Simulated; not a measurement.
# Tc of YbP (Fm-3m) from its phonons

What Tc do the phonons of YbP (Fm-3m) give, and how does it depend on μ*? The cell shown first is a relaxed one, from steps not shown here.

Main program and level: unnamed code; DFT PBEsol, scalar-relativistic, plane waves, PAW; PAW set soft_1.

This is a report of a sequence of runs, with most program output left out.

## (1) The cell after earlier relaxation steps

Symmetry: Fm-3m, No. 225, cubic system. Conventional cell: a = 5.516 Å, b = 5.516 Å, c = 5.516 Å, α = 90.00°, β = 90.00°, γ = 90.00°. Nearest to Yb lie 6 P at 2.76 Å. Nearest to P lie 6 Yb at 2.76 Å. Farther neighbours are not listed.

## (2) Coupling and resistivity: q 3×3×3, k 9×9×9, scattering 12×12×12

The run that gives the couplings also evaluates McMillan's and Allen and Dynes's formulas and, where asked, the Eliashberg equations, over a range of μ*.

File input.yaml:

```yaml
crystal:
  lattice:
    - [0.0, 2.7582068751, 2.7582068751]
    - [2.7582068751, 0.0, 2.7582068751]
    - [2.7582068751, 2.7582068751, 0.0]
  atoms:
    - { symbol: Yb, position: [0.5, 0.5, 0.5] }
    - { symbol: P, position: [0.0, 0.0, 0.0] }
kpoints:
  mp_grid: { grid: [9, 9, 9] }
hamiltonian:
  xc: pbesol
  pseudopotentials: { kind: paw, paw: { folder: soft_1 }, xc_functional: pbe }
scf:
  occupations: { method: methfessel_paxton, width: 0.2 }
output:
  eigenvalues: true
phonons:
  method: dfpt
  qmesh: [3, 3, 3]
  temperatures: { t_max: 1000, t_step: 50 }
  qpath:
    path:
      - [[0.0, 0.0, 0.0], [0.5, 0.0, 0.5], [0.625, 0.25, 0.625]]
      - [[0.375, 0.375, 0.75], [0.0, 0.0, 0.0], [0.5, 0.5, 0.5], [0.5, 0.25, 0.75], [0.5, 0.0, 0.5]]
    npoints: 6
  electrical_resistivity:
    mesh: [12, 12, 12]
    temperatures: [20.0, 50.0, 80.0, 100.0, 150.0, 200.0, 273.0, 300.0, 400.0, 500.0, 600.0, 800.0]
  superconductivity: { mesh: [12, 12, 12] }
```

Started as:

```bash
$ dft run input.yaml --threads 16 --pin off --max-ram 92160MiB --backend cuda --events-out ev --progress --plain --runs-dir out --max-vram 78GiB
```

Run time: 35 s. Hardware: 1 × NVIDIA GB200 with 16 threads of Arm Neoverse V2, shared host; peak memory 2.9 GiB.

This step gave:

```yaml
volume_per_atom: 20.98 Å³/atom
metallic_on_mesh: yes
gap_on_the_k_mesh: 0 eV
zero_point_energy: 0.06336 eV/cell
share_of_imaginary_modes_in_the_plain_interpolation_between_solved_wavevectors: 0
highest_frequency_solved_or_plainly_interpolated: 270 cm⁻¹
debye_temperature_second_moment: 348 K
resistivity_at_300_k: 9.587 μΩ cm
coupling_constant_lambda: 0.1448
density_of_states_at_the_fermi_level: 1.608 states/eV a spin and cell
log_mean_phonon_energy_omega_log: 20.29 meV
transport_coupling_constant_lambda_tr: 0.171, 0.171, 0.171 (xx, yy, zz)
drude_plasma_energy: 4.223, 4.223, 4.223 eV (xx, yy, zz)
resistivity_times_mean_free_path: 8.606, 8.606, 8.606 × 10⁻¹⁶ Ω m² (xx, yy, zz)
second_moment_phonon_energy_omega: 24.90 meV
coupling_lambda_by_branch: 0.0219, 0.0181, 0.0151, 0.0395, 0.0286, 0.0216 (branches by rank of frequency)
```

An empty cell: under 1 mK by a formula, or no transition down to the floor of the Eliashberg search. Transition temperatures:

```tsv
μ*	McMillan Tc (K)	Allen–Dynes Tc (K)
0.08	-	-
0.1	-	-
0.12	-	-
0.13	-	-
0.14	-	-
0.16	-	-
0.2	-	-
```

## (3) Resistivity: q 4×4×4, k 12×12×12, scattering 16×16×16

The next rung changes the q mesh, which sets the reach of the force constants and couplings; the k mesh of the density and its response; the scattering mesh, which samples the Fermi surface.

input.yaml, the sections that differ from step 2:

```yaml
kpoints:
  mp_grid: { grid: [12, 12, 12] }
phonons:
  method: dfpt
  qmesh: [4, 4, 4]
  temperatures: { t_max: 1000, t_step: 50 }
  qpath:
    path:
      - [[0.0, 0.0, 0.0], [0.5, 0.0, 0.5], [0.625, 0.25, 0.625]]
      - [[0.375, 0.375, 0.75], [0.0, 0.0, 0.0], [0.5, 0.5, 0.5], [0.5, 0.25, 0.75], [0.5, 0.0, 0.5]]
    npoints: 6
  electrical_resistivity:
    mesh: [16, 16, 16]
    temperatures: [20.0, 50.0, 80.0, 100.0, 150.0, 200.0, 273.0, 300.0, 400.0, 500.0, 600.0, 800.0]
  superconductivity: { mesh: [16, 16, 16] }
# crystal, hamiltonian, scf, output: as in step 2
```

The job ended after 61 s (1 × NVIDIA GB200 with 16 threads; peak memory 6.9 GiB; 9.4 min of CPU time).

Numbers from this step:

| Item | Value |
| --- | --- |
| zero point energy | 0.06321 eV/cell |
| highest frequency, solved or plainly interpolated | 269.1 cm⁻¹ |
| Debye temperature (second moment) | 347 K |
| resistivity at 300 K | 9.545 μΩ cm |
| coupling constant λ | 0.1501 |
| density of states at the Fermi level | 1.605 states/eV a spin and cell |
| log mean phonon energy ħω_log | 19.87 meV |
| transport coupling constant λ_tr | 0.1764, 0.1764, 0.1764 (xx, yy, zz) |
| Drude plasma energy | 4.252, 4.252, 4.252 eV (xx, yy, zz) |
| resistivity times mean free path | 8.49, 8.49, 8.49 × 10⁻¹⁶ Ω m² (xx, yy, zz) |
| second-moment phonon energy ħω₂ | 24.74 meV |
| coupling λ by branch | 0.0233, 0.0187, 0.015, 0.0424, 0.029, 0.0217 (branches by rank of frequency) |

An empty cell: under 1 mK by a formula, or no transition down to the floor of the Eliashberg search. Transition temperatures:

```tsv
μ*	McMillan Tc (K)	Allen–Dynes Tc (K)
0.08	-	-
0.1	-	-
0.12	-	-
0.13	-	-
0.14	-	-
0.16	-	-
0.2	-	-
```

## (4) Resistivity: q 4×4×4, k 16×16×16, scattering 24×24×24

The next rung changes the k mesh of the density and its response; the scattering mesh, which samples the Fermi surface.

Edit input.yaml of step 3 so:

```diff
@@ -9,3 +9,3 @@
 kpoints:
-  mp_grid: { grid: [12, 12, 12] }
+  mp_grid: { grid: [16, 16, 16] }
 hamiltonian:
@@ -27,4 +27,4 @@
   electrical_resistivity:
-    mesh: [16, 16, 16]
+    mesh: [24, 24, 24]
     temperatures: [20.0, 50.0, 80.0, 100.0, 150.0, 200.0, 273.0, 300.0, 400.0, 500.0, 600.0, 800.0]
-  superconductivity: { mesh: [16, 16, 16] }
+  superconductivity: { mesh: [24, 24, 24] }
```

It took 2.2 min on 1 × NVIDIA GB200 with 16 threads; peak memory 40 GiB.

Numbers from this step:

| Item | Value |
| --- | --- |
| zero point energy | 0.06322 eV/cell |
| resistivity at 300 K | 9.363 μΩ cm |
| coupling constant λ | 0.1477 |
| density of states at the Fermi level | 1.612 states/eV a spin and cell |
| log mean phonon energy ħω_log | 19.79 meV |
| transport coupling constant λ_tr | 0.167, 0.167, 0.167 (xx, yy, zz) |
| Drude plasma energy | 4.226, 4.226, 4.226 eV (xx, yy, zz) |
| resistivity times mean free path | 8.418, 8.418, 8.418 × 10⁻¹⁶ Ω m² (xx, yy, zz) |
| second-moment phonon energy ħω₂ | 24.68 meV |
| coupling λ by branch | 0.0233, 0.0184, 0.015, 0.0415, 0.0284, 0.0213 (branches by rank of frequency) |

An empty cell: under 1 mK by a formula, or no transition down to the floor of the Eliashberg search. Transition temperatures:

```tsv
μ*	McMillan Tc (K)	Allen–Dynes Tc (K)
0.08	-	-
0.1	-	-
0.12	-	-
0.13	-	-
0.14	-	-
0.16	-	-
0.2	-	-
```

The Eliashberg function α²F has structure finer than the step of the table below, so its rows give means over 1 meV, whole bins alone (the curve runs from 0.13 to 33.2 meV). Peaks (meV: height): α²F 31.1: 0.644; α²F tr 28.8: 0.407, 31.1: 0.769.

The Eliashberg function α²F by phonon energy; means over each step:

```tsv
phonon energy (meV)	α²F	α²F tr
1	1.3e-4	3.3e-6
2	7.7e-4	1.5e-4
3	0.00160	5.4e-4
4	0.00248	0.00127
5	0.00339	0.00228
6	0.00435	0.00327
7	0.00600	0.00473
8	0.00974	0.00753
9	0.0239	0.0184
10	0.0375	0.0329
11	0.0423	0.0441
12	0.0510	0.0598
13	0.0404	0.0483
14	0.0345	0.0403
15	0.0393	0.0540
16	0.00836	0.0145
17	8.9e-5	1.9e-4
18	0	0
19	0	0
20	0	0
21	0	0
22	0	0
23	0	0
24	0	0
25	0	0
26	0	0
27	0.00888	0.0130
28	0.185	0.257
29	0.257	0.346
30	0.268	0.323
31	0.447	0.482
32	0.173	0.198
```

The Eliashberg function α²F has structure finer than the step of the table below, so its rows give means over 1 meV, whole bins alone (the curve runs from 0.13 to 33.2 meV). Peaks (meV: height): α²F 31.1: 0.644; Yb 12.1: 0.0574, 12.9: 0.0505, 14.7: 0.0526, 31.1: 0.0594; P 28.3: 0.289, 31.1: 0.585.

The Eliashberg function α²F by phonon energy; means over each step:

```tsv
phonon energy (meV)	α²F	Yb	P
1	1.3e-4	8.8e-5	2.0e-5
2	7.7e-4	6.4e-4	1.2e-4
3	0.00160	0.00138	2.4e-4
4	0.00248	0.00215	3.6e-4
5	0.00339	0.00290	4.9e-4
6	0.00435	0.00372	6.0e-4
7	0.00600	0.00521	7.9e-4
8	0.00974	0.00854	0.00118
9	0.0239	0.0211	0.00274
10	0.0375	0.0336	0.00392
11	0.0423	0.0386	0.00374
12	0.0510	0.0477	0.00328
13	0.0404	0.0388	0.00153
14	0.0345	0.0334	0.00110
15	0.0393	0.0385	7.4e-4
16	0.00836	0.00827	1.2e-4
17	8.9e-5	8.9e-5	0
18	0	0	0
19	0	0	0
20	0	0	0
21	0	0	0
22	0	0	0
23	0	0	0
24	0	0	0
25	0	0	0
26	0	0	0
27	0.00888	4.1e-5	0.00885
28	0.185	0.00258	0.183
29	0.257	0.0104	0.246
30	0.268	0.0165	0.251
31	0.447	0.0406	0.407
32	0.173	0.0144	0.159
```

## (5) Summary of results

| Item | Value |
| --- | --- |
| meshes | q 4×4×4, k 16×16×16, scattering 24×24×24 |
| coupling constant λ | 0.148 |
| log mean phonon energy ħω_log | 19.8 meV |

**Reading.** In the last run (PBEsol, q 4×4×4, k 16×16×16, scattering 24×24×24), with λ = 0.15 and ħω_log = 19.8 meV, Tc at μ* = 0.13 is under 1 mK by the formulas. In that run Allen and Dynes's formula gives no transition above 0.05 K at μ* = 0.10 or more. By the run's own test λ is not converged in the fine mesh: it moves by 2 % between the two finest, and by up to 24 % in the other runs. The run's transport test calls it not converged in the mesh; ρ(300 K) moves by 2 % in the component that moves most. Over the runs, λ takes the values 0.145, 0.150 and 0.148, in the order shown. In this family the pairing and the mass enhancement may come from spin or valence fluctuations and not from phonons. μ* is a typed number, phonons are harmonic, and spin fluctuations are left out; with λ this near or under μ*(1 + 0.62 λ), the formulas give Tc only to its order of magnitude, or none.

[Logs are printed without paths, hosts, clocks, repeated set-up lines and the standing remarks that a program may print on its own settings, such as how far it seeks lower states.]

[Hosts, paths, dates, database ids (printed as entryN), source tags and the programs' standing remarks are cut or masked in the printed files.]
